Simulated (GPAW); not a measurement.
# Local fields in the dielectric function of FeS2 (Marcasite), part 2 of 2

Wanted: the dielectric function of FeS2 (Marcasite), with cost.

GPAW 26.7.0; LDA and many-body steps on it, plane waves.

So far. Step 3 (RPA response): The static value is 20.39. Step 4 (ALDA response): The static value is 20.80.

The database entry behind the starting cell differs from later determinations by our own check (an axis about 0.6 % short against later determinations), so it need not match the best structure at ambient conditions.

## (5) RPA response, local-field cutoff (6×6×8 mesh, 107 bands, screening to 15 eV, broadening 0.2 eV)

This step: linear response, RPA, on LDA, plane waves, PAW.

Input file run.py:

```python
import json
import numpy as np
from gpaw.mpi import world
from gpaw.response.df import DielectricFunction

df = DielectricFunction('full.gpw',
    ecut=15,
    nbands=107,
    eta=0.2,
    frequencies={'type': 'nonlinear', 'domega0': 0.05, 'omega2': 10.0},
    intraband=False,
    txt='df.txt')
res = {'optical': {}, 'eels': []}
for d in 'xyz':
    y0, y = df.get_dielectric_function(direction=d, xc='RPA', filename=None)
    res['optical'][d] = [y0.real, y0.imag, y.real, y.imag]
res['w'] = df.get_frequencies()
for q_c in [[0.8333333333, 0, 0]]:
    res['eels'].append(df.get_eels_spectrum(q_c=q_c, xc='RPA', filename=None))

if world.rank == 0:
    with open('result.json', 'w') as f:
        json.dump(res, f, default=lambda x: x.tolist())
```

Started as:

```
$ mpirun -n 4 gpaw python run.py
```

Numbers of over 12 decimals in the logs are rounded to 6 here.

Output:

```text
Using integrator: PointIntegrator
NonLinearFrequencyDescriptor(from 0.000 to 66.331 eV, 355 points)
Nonperiodic BCs:  [False False False]
Using integrator: PointIntegrator
NonLinearFrequencyDescriptor(from 0.000 to 66.331 eV, 355 points)
Nonperiodic BCs:  [False False False]

Calculating chi0 body with:
    Ground state adapter containing:
    Number of spins: 1
    Number of kpoints: 288
    Number of irreducible kpoints: 100
    Number of completely occupied states: 20
    Number of partially occupied states: 20
    Occupied states memory: 5.2734375 M / cpu

    Linear response parametrization:
    q_c: [0.0, 0.0, 0.0]
    Number of frequency points: 355
    Planewave cutoff: 15.0
    Number of bands: 107
    Number of planewaves: 11
    Broadening (eta): 0.2
    comm.size: 4
    kncomm.size: 4
    blockcomm.size: 1

    Memory estimate of potentially large arrays:
        chi0_wGG: 0.655441 M / cpu
Integrating chi0 body.

Symmetries of q_c:
    Direct symmetries (Uq -> q): 4
    Indirect symmetries (TUq -> q): 0
In total 4 allowed symmetries.

  [... matrices ...]
100 groups of equivalent kpoints. 65.277778% reduction.

Integral kind: spectral function

Calculating chi0 optical extensions with:
    Ground state adapter containing:
    Number of spins: 1
    Number of kpoints: 288
    Number of irreducible kpoints: 100
    Number of completely occupied states: 20
    Number of partially occupied states: 20
    Occupied states memory: 5.2734375 M / cpu

    Linear response parametrization:
    Number of frequency points: 355
    Planewave cutoff: 15.0
    Number of bands: 107
    Number of planewaves: 11
    Broadening (eta): 0.2
Integrating chi0 head and wings.

Symmetries of q_c:
    Direct symmetries (Uq -> q): 4
    Indirect symmetries (TUq -> q): 0
In total 4 allowed symmetries.

  [... matrices ...]
100 groups of equivalent kpoints. 65.277778% reduction.

Integral kind: spectral function wings

Calculating chi0 body with:
    Ground state adapter containing:
    Number of spins: 1
    Number of kpoints: 288
    Number of irreducible kpoints: 100
    Number of completely occupied states: 20
    Number of partially occupied states: 20
    Occupied states memory: 5.2734375 M / cpu

    Linear response parametrization:
    q_c: [0.8333333333, 0.0, 0.0]
    Number of frequency points: 355
    Planewave cutoff: 15.0
    Number of bands: 107
    Number of planewaves: 9
    Broadening (eta): 0.2
    comm.size: 4
    kncomm.size: 4
    blockcomm.size: 1

    Memory estimate of potentially large arrays:
        chi0_wGG: 0.438766 M / cpu
Integrating chi0 body.

Symmetries of q_c:
    Direct symmetries (Uq -> q): 2
    Indirect symmetries (TUq -> q): 0
In total 2 allowed symmetries.

  [... matrices ...]
180 groups of equivalent kpoints. 37.5% reduction.

Integral kind: spectral function
```

Run time: 44 s. Hardware: 4 MPI ranks of Arm Neoverse V1, shared host; peak memory 1.3 GiB; 2.9 min of CPU time.

This step gave:

* ε at zero frequency: 21.20
* the same without local fields: 21.26

The static value is 21.20.

The ε₂ has structure finer than the step of the table below, so its rows give means over 2.5 eV, whole bins alone (the curve runs from 0 to 39.8 eV). Peaks (eV: height): xx, no local fields 2.60: 22.0, 10.40: 20.5; xx, local fields 2.60: 22.2, 11.00: 15.8; yy, no local fields 2.60: 23.1, 10.40: 24.3; yy, local fields 2.60: 23.1, 10.40: 18.5; zz, no local fields 2.40: 16.8, 9.80: 27.7.

RPA, broadening 0.2 eV. The ε₂ by photon energy; means over each step:

| photon energy (eV) | xx, no local fields | xx, local fields | yy, no local fields | yy, local fields | zz, no local fields | zz, local fields |
| --- | --- | --- | --- | --- | --- | --- |
| 2.5 | 16.4 | 16.6 | 16.5 | 16.5 | 13.7 | 13.7 |
| 5.0 | 10.4 | 10.5 | 9.46 | 9.57 | 7.92 | 7.92 |
| 7.5 | 6.36 | 6.19 | 4.99 | 5.12 | 5.15 | 5.15 |
| 10.0 | 13.9 | 11.4 | 14.5 | 12.6 | 15.4 | 15.4 |
| 12.5 | 5.37 | 6.42 | 5.39 | 6.00 | 5.92 | 5.92 |
| 15.0 | 2.52 | 3.18 | 2.88 | 3.35 | 3.24 | 3.24 |
| 17.5 | 0.956 | 1.20 | 1.07 | 1.30 | 1.25 | 1.25 |
| 20.0 | 0.500 | 0.563 | 0.474 | 0.534 | 0.497 | 0.497 |
| 22.5 | 0.363 | 0.364 | 0.362 | 0.351 | 0.344 | 0.344 |
| 25.0 | 0.233 | 0.218 | 0.217 | 0.211 | 0.212 | 0.212 |
| 27.5 | 0.139 | 0.122 | 0.123 | 0.109 | 0.130 | 0.130 |
| 30.0 | 0.103 | 0.0859 | 0.0924 | 0.0820 | 0.103 | 0.103 |
| 32.5 | 0.0917 | 0.0715 | 0.0904 | 0.0732 | 0.0903 | 0.0903 |
| 35.0 | 0.0775 | 0.0607 | 0.0799 | 0.0658 | 0.0780 | 0.0780 |
| 37.5 | 0.0659 | 0.0543 | 0.0671 | 0.0576 | 0.0673 | 0.0673 |

## (6) RPA response, fewer bands (6×6×8 mesh, 22 bands, screening to 50 eV, broadening 0.2 eV)

Changes to run.py since step 5:

```diff
@@ -6,4 +6,4 @@
 df = DielectricFunction('full.gpw',
-    ecut=15,
-    nbands=107,
+    ecut=50,
+    nbands=22,
     eta=0.2,
@@ -17,3 +17,3 @@
 res['w'] = df.get_frequencies()
-for q_c in [[0.8333333333, 0, 0]]:
+for q_c in []:
     res['eels'].append(df.get_eels_spectrum(q_c=q_c, xc='RPA', filename=None))
```

Started as:

```
$ mpirun -n 4 gpaw python run.py
```

Output:

```text
Using integrator: PointIntegrator
NonLinearFrequencyDescriptor(from 0.000 to 18.739 eV, 212 points)
Nonperiodic BCs:  [False False False]
Using integrator: PointIntegrator
NonLinearFrequencyDescriptor(from 0.000 to 18.739 eV, 212 points)
Nonperiodic BCs:  [False False False]

Calculating chi0 body with:
    Ground state adapter containing:
    Number of spins: 1
    Number of kpoints: 288
    Number of irreducible kpoints: 100
    Number of completely occupied states: 20
    Number of partially occupied states: 20
    Occupied states memory: 5.2734375 M / cpu

[...]
Number of spins: 1
    Number of kpoints: 288
    Number of irreducible kpoints: 100
    Number of completely occupied states: 20
    Number of partially occupied states: 20
    Occupied states memory: 5.2734375 M / cpu

    Linear response parametrization:
    Number of frequency points: 212
    Planewave cutoff: 50.0
    Number of bands: 22
    Number of planewaves: 65
    Broadening (eta): 0.2
Integrating chi0 head and wings.

Symmetries of q_c:
    Direct symmetries (Uq -> q): 4
    Indirect symmetries (TUq -> q): 0
In total 4 allowed symmetries.

  [... matrices ...]
100 groups of equivalent kpoints. 65.277778% reduction.

Integral kind: spectral function wings
```

Elapsed: 6.3 s, on 4 MPI ranks; peak memory 1.2 GiB; 25 s of CPU time.

Numbers from this step:

```yaml
eps_at_zero_frequency: 10.11
the_same_without_local_fields: 10.22
```

## (7) RPA response, scissors (6×6×8 mesh, 107 bands, screening to 50 eV, broadening 0.2 eV)

Changes to run.py since step 6:

```diff
@@ -7,3 +7,3 @@
     ecut=50,
-    nbands=22,
+    nbands=107,
     eta=0.2,
@@ -11,2 +11,3 @@
     intraband=False,
+    eshift=1.0,
     txt='df.txt')
```

Started as:

```
$ mpirun -n 4 gpaw python run.py
```

Output:

```text
Using integrator: PointIntegrator
NonLinearFrequencyDescriptor(from 0.000 to 66.331 eV, 355 points)
Nonperiodic BCs:  [False False False]
Using integrator: PointIntegrator
NonLinearFrequencyDescriptor(from 0.000 to 66.331 eV, 355 points)
Nonperiodic BCs:  [False False False]

Calculating chi0 body with:
    Ground state adapter containing:
    Number of spins: 1
    Number of kpoints: 288
    Number of irreducible kpoints: 100
    Number of completely occupied states: 20
    Number of partially occupied states: 20
    Occupied states memory: 5.2734375 M / cpu

[...]
Number of spins: 1
    Number of kpoints: 288
    Number of irreducible kpoints: 100
    Number of completely occupied states: 20
    Number of partially occupied states: 20
    Occupied states memory: 5.2734375 M / cpu

    Linear response parametrization:
    Number of frequency points: 355
    Planewave cutoff: 50.0
    Number of bands: 107
    Number of planewaves: 65
    Broadening (eta): 0.2
Integrating chi0 head and wings.

Symmetries of q_c:
    Direct symmetries (Uq -> q): 4
    Indirect symmetries (TUq -> q): 0
In total 4 allowed symmetries.

  [... matrices ...]
100 groups of equivalent kpoints. 65.277778% reduction.

Integral kind: spectral function wings
```

The job ended after 28 s (4 MPI ranks; peak memory 1.4 GiB; 1.9 min of CPU time).

This step gave:

```yaml
eps_at_zero_frequency: 15.65
the_same_without_local_fields: 16.39
```

The static value is 15.65.

The ε₂ has structure finer than the step of the table below, so its rows give means over 2.5 eV, whole bins alone (the curve runs from 0 to 39.8 eV). Peaks (eV: height): xx, no local fields 3.60: 22.0, 11.20: 20.5; xx, local fields 3.60: 22.2, 12.60: 10.1; yy, no local fields 3.60: 23.2, 11.40: 24.4; yy, local fields 3.80: 23.7, 12.60: 10.7; zz, no local fields 3.40: 16.8, 10.80: 27.6.

RPA, broadening 0.2 eV. The ε₂ by photon energy; means over each step:

```csv
photon energy (eV),"xx, no local fields","xx, local fields","yy, no local fields","yy, local fields","zz, no local fields","zz, local fields"
2.5,11.1,10.9,10.5,10.5,8.90,8.98
5.0,13.8,13.8,13.5,13.9,11.5,11.5
7.5,7.66,6.83,6.00,5.74,5.46,5.14
10.0,10.1,4.79,9.34,5.38,12.0,5.62
12.5,9.65,7.43,10.5,7.76,9.15,8.13
15.0,3.75,6.34,3.98,5.34,4.63,5.60
17.5,1.40,3.07,1.69,3.04,1.83,3.38
20.0,0.590,0.951,0.589,1.15,0.662,1.32
22.5,0.420,0.636,0.417,0.788,0.404,0.935
25.0,0.275,0.447,0.261,0.501,0.249,0.585
27.5,0.165,0.244,0.154,0.264,0.154,0.276
30.0,0.120,0.145,0.101,0.142,0.113,0.157
32.5,0.0939,0.0971,0.0907,0.100,0.0964,0.135
35.0,0.0839,0.0798,0.0846,0.0764,0.0808,0.0925
37.5,0.0709,0.0630,0.0722,0.0611,0.0727,0.0696
```

## (8) RPA response, q off the mesh (6×6×8 mesh, 107 bands, screening to 30 eV, broadening 0.2 eV)

Changes to run.py since step 7:

```diff
@@ -6,3 +6,3 @@
 df = DielectricFunction('full.gpw',
-    ecut=50,
+    ecut=30,
     nbands=107,
@@ -11,3 +11,2 @@
     intraband=False,
-    eshift=1.0,
     txt='df.txt')
@@ -18,3 +17,3 @@
 res['w'] = df.get_frequencies()
-for q_c in []:
+for q_c in [[0.137, 0, 0]]:
     res['eels'].append(df.get_eels_spectrum(q_c=q_c, xc='RPA', filename=None))
```

Started as:

```
$ mpirun -n 4 gpaw python run.py
```

Output:

```text
Using integrator: PointIntegrator
NonLinearFrequencyDescriptor(from 0.000 to 66.331 eV, 355 points)
Nonperiodic BCs:  [False False False]
Using integrator: PointIntegrator
NonLinearFrequencyDescriptor(from 0.000 to 66.331 eV, 355 points)
Nonperiodic BCs:  [False False False]

Calculating chi0 body with:
    Ground state adapter containing:
    Number of spins: 1
    Number of kpoints: 288
    Number of irreducible kpoints: 100
    Number of completely occupied states: 20
    Number of partially occupied states: 20
    Occupied states memory: 5.2734375 M / cpu

[...]
Number of frequency points: 355
    Planewave cutoff: 30.0
    Number of bands: 107
    Number of planewaves: 32
    Broadening (eta): 0.2
    comm.size: 4
    kncomm.size: 4
    blockcomm.size: 1

    Memory estimate of potentially large arrays:
        chi0_wGG: 5.546875 M / cpu
Integrating chi0 body.

Symmetries of q_c:
    Direct symmetries (Uq -> q): 2
    Indirect symmetries (TUq -> q): 0
In total 2 allowed symmetries.

  [... matrices ...]
180 groups of equivalent kpoints. 37.5% reduction.

Integral kind: spectral function

--- the script ended with ---
ValueError: Requested k-point is not on the grid. Please check that your q-points of interest are commensurate with the k-point grid.
```

It took 38 s on 4 MPI ranks; peak memory 1.3 GiB.

The run stopped with an error after 38 s.

The program's words: ValueError: Requested k-point is not on the grid. Please check that your q-points of interest are commensurate with the k-point grid.

The fault put into this input: q off the mesh.

## (9) The runs together

Times are wall times on 4 MPI ranks of Arm Neoverse V1, shared host, good to a factor of about two.

| run | ε(0) | without local fields | time |
| --- | --- | --- | --- |
| RPA response | 20.39 | 21.26 | 94 s |
| ALDA response | 20.80 | 21.26 | 52 s |
| RPA response, local-field cutoff (6×6×8 mesh, 107 bands, screening to 15 eV, broadening 0.2 eV) | 21.20 | 21.26 | 44 s |
| RPA response, fewer bands (6×6×8 mesh, 22 bands, screening to 50 eV, broadening 0.2 eV) | 10.11 | 10.22 | 6.3 s |
| RPA response, scissors (6×6×8 mesh, 107 bands, screening to 50 eV, broadening 0.2 eV) | 15.65 | 16.39 | 28 s |

## (10) Results

- RPA response: ε(0) 20.39
- ALDA response: ε(0) 20.80
- RPA response, local-field cutoff (6×6×8 mesh, 107 bands, screening to 15 eV, broadening 0.2 eV): ε(0) 21.20
- RPA response, fewer bands (6×6×8 mesh, 22 bands, screening to 50 eV, broadening 0.2 eV): ε(0) 10.11
- RPA response, scissors (6×6×8 mesh, 107 bands, screening to 50 eV, broadening 0.2 eV): ε(0) 15.65

In words: In the optical limit the electronic ε(0) is 20.39, against 21.26 without local fields. ALDA response: ε(0) = 20.80. RPA response, local-field cutoff (6×6×8 mesh, 107 bands, screening to 15 eV, broadening 0.2 eV): ε(0) = 21.20. RPA response, fewer bands (6×6×8 mesh, 22 bands, screening to 50 eV, broadening 0.2 eV): ε(0) = 10.11. RPA response, scissors (6×6×8 mesh, 107 bands, screening to 50 eV, broadening 0.2 eV): ε(0) = 15.65. ε(0) converges slowly with a Γ-centred mesh, and this one is not shown settled. Unless a shift is named, the levels are those of the density functional, and only a kernel with a long-range part can bind an exciton.

[Paths, hosts, dates, memory and timing lines, banners, echoed tables and standing remarks are left out of the program output.]

[Logs are printed without paths, hosts, clocks, repeated set-up lines and the standing remarks that a program may print on its own settings, such as how far it seeks lower states.]

[Runs of the session that timed out or met a known fault of the program may be left out.]

[Hosts, paths, dates, database ids (printed as entryN), source tags and the programs' standing remarks are cut or masked in the printed files.]
